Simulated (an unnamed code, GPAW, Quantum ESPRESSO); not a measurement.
# Bands by layer and vacuum level of monolayer GaS, part 8 of 9

How far below the vacuum do the levels of monolayer GaS lie, and where along the normal do they sit?

unnamed code, Quantum ESPRESSO 7.5 and GPAW 26.7.0; DFT, LDA, plane-wave PAW, default files, scalar-relativistic (the session's first sound run).

So far. Step 4 (Bands by layer): The largest force component on a free atom is 0.084 eV/Å. The relaxation held a dispersion term that this run leaves out, so the two needn't agree; the term doesn't enter the levels.

## 10. GPAW with atomic orbitals

This step: DFT, LDA, PAW datasets of GPAW, numerical atomic orbitals (LCAO), scalar-relativistic (GPAW 26.7.0).

An atomic-orbital basis pays off in large cells; this run shows what it costs in accuracy.

Input file run.py:

```python
import json
import numpy as np
from ase import Atoms
from ase.parallel import paropen
from gpaw import GPAW, PW, FermiDirac, Mixer, MixerDif, setup_paths

atoms = Atoms(['S', 'Ga', 'Ga', 'S'],
              cell=[[3.603649, 0.0, 0.0], [-1.801824, 3.120851, 0.0], [0.0, 0.0, 19.567396]],
              scaled_positions=[[0.333333, 0.666667, 0.613844], [0.666667, 0.333333, 0.560955], [0.666667, 0.333333, 0.439045], [0.0, 0.0, 0.386156]],
              pbc=(True, True, True))
params = dict(mode='lcao',
              xc='LDA',
              kpts={'size': (12, 12, 1), 'gamma': True},
              occupations=FermiDirac(0.02),
              nbands=-8,
              maxiter=200,
              txt='gs.txt',
              basis='dzp',
              h=0.2,
              mixer=Mixer(0.05, 8, 80))
atoms.calc = calc = GPAW(**params)
atoms.get_potential_energy()
ef = calc.get_fermi_level()
nk, ns = len(calc.get_ibz_k_points()), calc.get_number_of_spins()
out = dict(free=atoms.get_potential_energy(force_consistent=True), ef=ef, nel=calc.get_number_of_electrons(), cell=atoms.cell[:], frac=atoms.get_scaled_positions(wrap=False),
           eig=[[calc.get_eigenvalues(k, s) for k in range(nk)] for s in range(ns)], forces=atoms.get_forces(apply_constraint=False))
out['v'] = calc.get_electrostatic_potential().mean(axis=(0, 1))
out['site_potential'] = calc.get_atomic_electrostatic_potentials()
dos = calc.dos(shift_fermi_level=False)
e = ef + np.arange(-30, 12, 0.05)
out['e'], out['dos'] = e - ef, dos.raw_dos(e, width=0.12)
kpts = [[0.333333, 0.333333, 0.0], [0.316667, 0.316667, 0.0], [0.3, 0.3, 0.0], [0.283333, 0.283333, 0.0], ..., [0.35, 0.3, 0.0]]  # list cut here
bands = calc.fixed_density(kpts=kpts, symmetry='off', txt='bands.txt')
out['band_e'] = [[bands.get_eigenvalues(k, s) for k in range(len(kpts))] for s in range(ns)]
bands.write('bands.gpw', mode='all')
with paropen('out.json', 'w') as f:
    json.dump(out, f, default=lambda a: a.tolist())
```

Started as:

```sh
> OMP_NUM_THREADS=1 mpirun -n 4 gpaw python run.py > run.log
```

Numbers of over 12 decimals in the logs are rounded to 6 here.

The program printed:

```text
__  _  _
 | _ |_)|_||  |
 |__||  | ||/\| - 26.7.0

units:  Angstrom and eV
cores:  4
OpenMP: True

Versions:

Paths:

Git-hashes:

OMP_NUM_THREADS: 1

Environment variables:
  GPAW_CPUPY:          False
  GPAW_DEBUG:          False
  GPAW_MPI_BACKEND:    cgpaw
  GPAW_MPI_OPTIONS:    None
  GPAW_NO_C_EXTENSION: False
  GPAW_NO_GPU_MPI:     False
  GPAW_TRACE:          False
  GPAW_USE_GPUS:       False

Input parameters:
  mode=LCAO(),
  basis={'default': 'dzp'},
  h=0.2,
  kpts=MonkhorstPack(size=(12, 12, 1), gamma=True),
  maxiter=200,
  mixer=Pulay(name='pulay', nmaxold=8, beta=0.05, weight=80, sigma=0.015, g_ss=None),
  nbands=-8,
  occupations=Occupations(name='fermi-dirac', width=0.02, fixmagmom=False),
  xc=XC(name='LDA')

         S

            Ga

            Ga

       S

Atoms  # Å, Bohr magnetons
|   | symbol |         x |        y |         z |    initial magnetic moments |
|---|--------|-----------|----------|-----------|-----------------------------|
| 0 |      S | -0.000001 | 2.080568 | 12.011329 | ( 0.0000,  0.0000,  0.0000) |
| 1 |     Ga |  1.801826 | 1.040283 | 10.976429 | ( 0.0000,  0.0000,  0.0000) |
| 2 |     Ga |  1.801826 | 1.040283 |  8.590967 | ( 0.0000,  0.0000,  0.0000) |
| 3 |      S |  0.000000 | 0.000000 |  7.556067 | ( 0.0000,  0.0000,  0.0000) |

Unit cell  # Å
| periodic |         x |        y |         z |   lengths |     angles |
|----------|-----------|----------|-----------|-----------|------------|
|      yes |  3.603649 | 0.000000 |  0.000000 |  3.603649 |  90.000000 |
|      yes | -1.801824 | 3.120851 |  0.000000 |  3.603648 |  90.000000 |
|      yes |  0.000000 | 0.000000 | 19.567396 | 19.567396 | 119.999998 |

Number of symmetries: 1
Symmetry operations  # r_c * U_cc + t_c -> r_c
|   | kind |            matrix            |
|---|------|------------------------------|
| 0 |  E   |  1, 0, 0,  0, 1, 0,  0, 0, 1 |

BZ-sampling:
  Number of BZ points: 144
  Number of IBZ points: 74

  Monkhorst-Pack size: [12, 12, 1]
  Monkhorst-Pack shift: [0.041667, 0.041667, 0.0]

K-points  # in reciprocal-cell coordinates
|     |                                coordinates |     weight |
|-----|--------------------------------------------|------------|
|   0 | ( -0.00000000,  -0.00000000,   0.00000000) | 0.00694444 |
|   1 | ( -0.00000000,   0.08333333,   0.00000000) | 0.01388889 |
|   2 | ( -0.00000000,   0.16666667,   0.00000000) | 0.01388889 |
|   3 | ( -0.00000000,   0.25000000,   0.00000000) | 0.01388889 |
|   4 | ( -0.00000000,   0.33333333,   0.00000000) | 0.01388889 |
|   5 | ( -0.00000000,   0.41666667,   0.00000000) | 0.01388889 |
|   6 | ( -0.00000000,   0.50000000,   0.00000000) | 0.00694444 |
|   7 | (  0.08333333,  -0.41666667,   0.00000000) | 0.01388889 |
|   8 | (  0.08333333,  -0.33333333,   0.00000000) | 0.01388889 |
|   9 | (  0.08333333,  -0.25000000,   0.00000000) | 0.01388889 |
| ... |                                            |            |
[...]
basis functions: 52
Spin-components: 1 (collinear spins)
Bands:           17
Projectors:      20
Spin-degeneracy: 2
Datatype:        <class 'complex'>

  Storage: CPU
  Wave functions: 1_046_656 bytes (261_664 per core)

Parallelization:
  kpt:    4
  domain: 1
  band:   1

Density:
  Valence electrons: 18.0
  Components: 1
  Grid points: [16 16 96]
  Charge: 0.0  # |e|

Potential:
  Grid points: [16 16 96]

species:
  S:
    name:    Sulfur
    Z:       16.0
    valence: 6
    core:    10
    charge:  0.0  # [|e|]
    file:    S.LDA.gz
    compensation charges:
      type: gauss
      rc: 0.24  # [Å]
      lmax: 2
    cutoffs:
      filter: 1.77  # [Å]
      core: 1.66  # [Å]
    projectors
    | kind |    occ | energy [eV] | rcut [Å] |
    |------|--------|-------------|----------|
    |   3s |  2.000 |     -17.278 |    0.974 |
    |   3p |  4.000 |      -7.106 |    0.979 |
    |    s |        |       9.933 |    0.974 |
    |    p |        |      20.105 |    0.979 |
    |    d |        |       0.000 |    0.900 |

    LCAO basis set for S:
      Name: dzp
      File: S.dzp.basis.gz
      Number of radial functions: 5
      Number of spherical harmonics: 13
        l=0, rc=5.5156 Bohr: 3s-sz confined orbital
        l=1, rc=6.9375 Bohr: 3p-sz confined orbital
        l=0, rc=3.0469 Bohr: 3s-dz split-valence wave
        l=1, rc=3.9375 Bohr: 3p-dz split-valence wave
        l=2, rc=6.9375 Bohr: d-type Gaussian polarization
      Number of RI-basis functions 0

  Ga:
    name:    Gallium
    Z:       31.0
    valence: 3
    core:    28
    charge:  0.0  # [|e|]
    file:    Ga.LDA.gz
    compensation charges:
      type: gauss
      rc: 0.37  # [Å]
      lmax: 2
    cutoffs:
      filter: 2.06  # [Å]
      core: 4.17  # [Å]
    projectors
    | kind |    occ | energy [eV] | rcut [Å] |
    |------|--------|-------------|----------|
    |   4s |  2.000 |      -9.167 |    1.164 |
    |   4p |  1.000 |      -2.734 |    1.164 |
    |    s |        |      18.045 |    1.164 |
    |    p |        |      24.478 |    1.164 |
    |    d |        |       0.000 |    1.164 |

    LCAO basis set for Ga:
      Name: dzp
      File: Ga.dzp.basis.gz
      Number of radial functions: 5
      Number of spherical harmonics: 13
[...]
|  73 | (  0.50000000,   0.50000000,   0.00000000) | 0.00694444 |

basis functions: 52
Spin-components: 1 (collinear spins)
Bands:           17
Projectors:      20
Spin-degeneracy: 2
Datatype:        <class 'complex'>

  Storage: CPU
  Wave functions: 1_046_656 bytes (261_664 per core)

Parallelization:
  kpt:    4
  domain: 1
  band:   1

Density:
  Valence electrons: 18.0
  Components: 1
  Grid points: [16 16 96]
  Charge: 0.0  # |e|

Potential:
  Grid points: [16 16 96]

species:
  S:
    name:    Sulfur
    Z:       16.0
    valence: 6
    core:    10
    charge:  0.0  # [|e|]
    file:    S.LDA.gz
    compensation charges:
      type: gauss
      rc: 0.24  # [Å]
      lmax: 2
    cutoffs:
      filter: 1.77  # [Å]
      core: 1.66  # [Å]
    projectors
    | kind |    occ | energy [eV] | rcut [Å] |
    |------|--------|-------------|----------|
    |   3s |  2.000 |     -17.278 |    0.974 |
    |   3p |  4.000 |      -7.106 |    0.979 |
    |    s |        |       9.933 |    0.974 |
    |    p |        |      20.105 |    0.979 |
    |    d |        |       0.000 |    0.900 |

    LCAO basis set for S:
      Name: dzp
      File: S.dzp.basis.gz
      Number of radial functions: 5
      Number of spherical harmonics: 13
        l=0, rc=5.5156 Bohr: 3s-sz confined orbital
        l=1, rc=6.9375 Bohr: 3p-sz confined orbital
        l=0, rc=3.0469 Bohr: 3s-dz split-valence wave
        l=1, rc=3.9375 Bohr: 3p-dz split-valence wave
        l=2, rc=6.9375 Bohr: d-type Gaussian polarization
      Number of RI-basis functions 0

  Ga:
    name:    Gallium
    Z:       31.0
    valence: 3
    core:    28
    charge:  0.0  # [|e|]
    file:    Ga.LDA.gz
    compensation charges:
      type: gauss
      rc: 0.37  # [Å]
      lmax: 2
    cutoffs:
      filter: 2.06  # [Å]
      core: 4.17  # [Å]
    projectors
    | kind |    occ | energy [eV] | rcut [Å] |
    |------|--------|-------------|----------|
    |   4s |  2.000 |      -9.167 |    1.164 |
    |   4p |  1.000 |      -2.734 |    1.164 |
    |    s |        |      18.045 |    1.164 |
    |    p |        |      24.478 |    1.164 |
    |    d |        |       0.000 |    1.164 |

    LCAO basis set for Ga:
      Name: dzp
      File: Ga.dzp.basis.gz
      Number of radial functions: 5
      Number of spherical harmonics: 13
        l=0, rc=7.2656 Bohr: 4s-sz confined orbital
        l=1, rc=10.3438 Bohr: 4p-sz confined orbital
        l=0, rc=4.1406 Bohr: 4s-dz split-valence wave
        l=1, rc=6.0938 Bohr: 4p-dz split-valence wave
        l=2, rc=10.3438 Bohr: d-type Gaussian polarization
      Number of RI-basis functions 0

Reference energy: -127265.280093  # eV

eigensolver:
  <gpaw.new.lcao.eigensolver.LCAOEigensolver object at 0x5bcf62d0d880>
density mixing:
  Pulay-Mixer
  Linear mixing parameters: 0.05
  Old densities: 8
  Fourier metric: weight=80, sigma=0.015

occupation numbers:
  Fermi-Dirac:
    width: 0.0200  # eV

FastPoissonSolver using
    Stencil: 8*3+1=25 point O(h^6) finite-difference Laplacian
    FFT axes: [np.int64(0), np.int64(1), np.int64(2)]
    FST axes: []

xc functional:
  name: None
interpolation: tri-quintic # 5. degree polynomial

convergence criteria:
- Maximum [total energy] change in last 3 cyles: 0.0005 eV / valence electron
- Maximum integral of absolute [dens]ity change: 0.0001 electrons / valence electron
- Maximum integral of absolute [eigenst]ate change: 4e-08 eV^2 / valence electron
maximum number of iterations: 200

SCF iterations
|iter     |      energy | eigst |  dens |
|---------|-------------|-------|-------|
|iter:   1|  -18.245350 |      c|       |
|iter:   2|  -18.223427 |      c| -1.06 |
|iter:   3|  -18.092397 |      c| -1.09 |
|iter:   4|  -18.079483 |      c| -1.59 |
|iter:   5|  -18.079091 |      c| -2.02 |
|iter:   6|  -18.077391c|      c| -2.35 |
|iter:   7|  -18.077255c|      c| -2.64 |
|iter:   8|  -18.077251c|      c| -3.32 |
|iter:   9|  -18.077242c|      c| -3.37 |
|iter:  10|  -18.077242c|      c| -4.42c|

Converged in 10 steps
Energy contributions relative to reference atoms: (reference = -127265.280093)

Energy contributions:
  Kinetic:          56.538784
  Coulomb:         -50.388058
  Zero:              0.172275
  External:          0.000000
  Xc:              -24.400242
  Entropy:           0.000000
  Spinorbit:         0.000000
  ----------------------------
  Free energy:     -18.077242
  Extrapolated:    -18.077242

dipole moment: (-3.806086, -11.130281, 0.000034)  # |e|*Ang

Fermi level: -1.055
Eigenvalues  # (at kpt = [-0.000, -0.000, 0.000])
| band index |      eig [eV] | occ [0-2] |
|------------|---------------|-----------|
|          0 |       -16.024 |     2.000 |
|          1 |       -15.792 |     2.000 |
|          2 |        -8.522 |     2.000 |
|          3 |        -5.609 |     2.000 |
|          4 |        -3.497 |     2.000 |
|          5 |        -3.496 |     2.000 |
|          6 |        -3.413 |     2.000 |
|          7 |        -3.412 |     2.000 |
|          8 |        -2.336 |     2.000 |
|          9 |        -0.095 |     0.000 |
|         10 |         1.030 |     0.000 |
|         11 |         2.793 |     0.000 |
|         12 |         2.794 |     0.000 |
|         13 |         4.125 |     0.000 |
|         14 |         4.125 |     0.000 |
|         15 |         5.669 |     0.000 |
|         16 |         6.946 |     0.000 |

Gap: 2.127 eV
Transition (v -> c):
  (s=0, k=10, n=8, [0.08, -0.17, 0.00]) -> (s=0, k=0, n=9, [-0.00, -0.00, 0.00])
Direct/indirect transitions are different
Direct gap: 2.240 eV
Transition at: (s=0, k=0, n=8, [-0.00, -0.00, 0.00])

Forces  # eV/Ang
|        x |        y |        z |
|----------|----------|----------|
|  0.00037 | -0.00022 |  0.53253 |  # S    0
| -0.00049 |  0.00029 | -0.32714 |  # Ga   1
|  0.00046 | -0.00026 |  0.32530 |  # Ga   2
| -0.00032 |  0.00019 | -0.58733 |  # S    3


Max RSS: 252.270  # MiB
```

Hardware: 4 MPI ranks of Arm Neoverse V1, shared host.

This step gave:

```yaml
free_energy: -18.08 eV
fermi_energy: -1.055 eV
gap_on_the_k_mesh: 2.127 eV
ionisation_potential_upper_face: 6.111 eV
upper_vacuum_level_less_the_lowest_empty_level_kohn_sham_affinity: 3.984 eV
ionisation_potential_lower_face: 6.111 eV
```

A(k,E), total over k along the path and E. Zero: valence-band maximum.

Ten even steps from '0' (0.0 eV⁻¹) to '9' (5.2 eV⁻¹), each cell a mean:
```
000000352035653000000000013000
002332001320002333310000002100
342344563330002233122000021653
554311003103330010233433324335
000000000120002213322244542000
000000000003330000001333100000
000000000000000000000000000000
000000000000000000000000000000
000000000000000000000000000000
000000123332223332100000000000
000022200000100000232000000000
002210000003531000001232232100
321000002679798642000000000233
632331044240004424643110001367
022003854400000343356799755310
000355122011111022000133451000
000543312211111221332100015100
246100020000000002000000000552
310000210000000000200000000013
000003000000000000020000000000
000220000000000000012000000000
222003322323332232331232323322
```
Columns: k along the path (Å⁻¹) from 0 to 2.75; rows upwards: E (eV) from -6.53 to 5.15.

(Part 8 of 9 ends here.)

[Logs are printed without paths, hosts, clocks, repeated set-up lines and the standing remarks that a program may print on its own settings, such as how far it seeks lower states.]

[Hosts, paths, dates, database ids (printed as entryN), source tags and the programs' standing remarks are cut or masked in the printed files.]

[Maps of the electrostatic potential energy from the unnamed code leave out the sawtooth potential of an applied field or a dipole correction, so their vacuum need not be flat; work functions include it.]
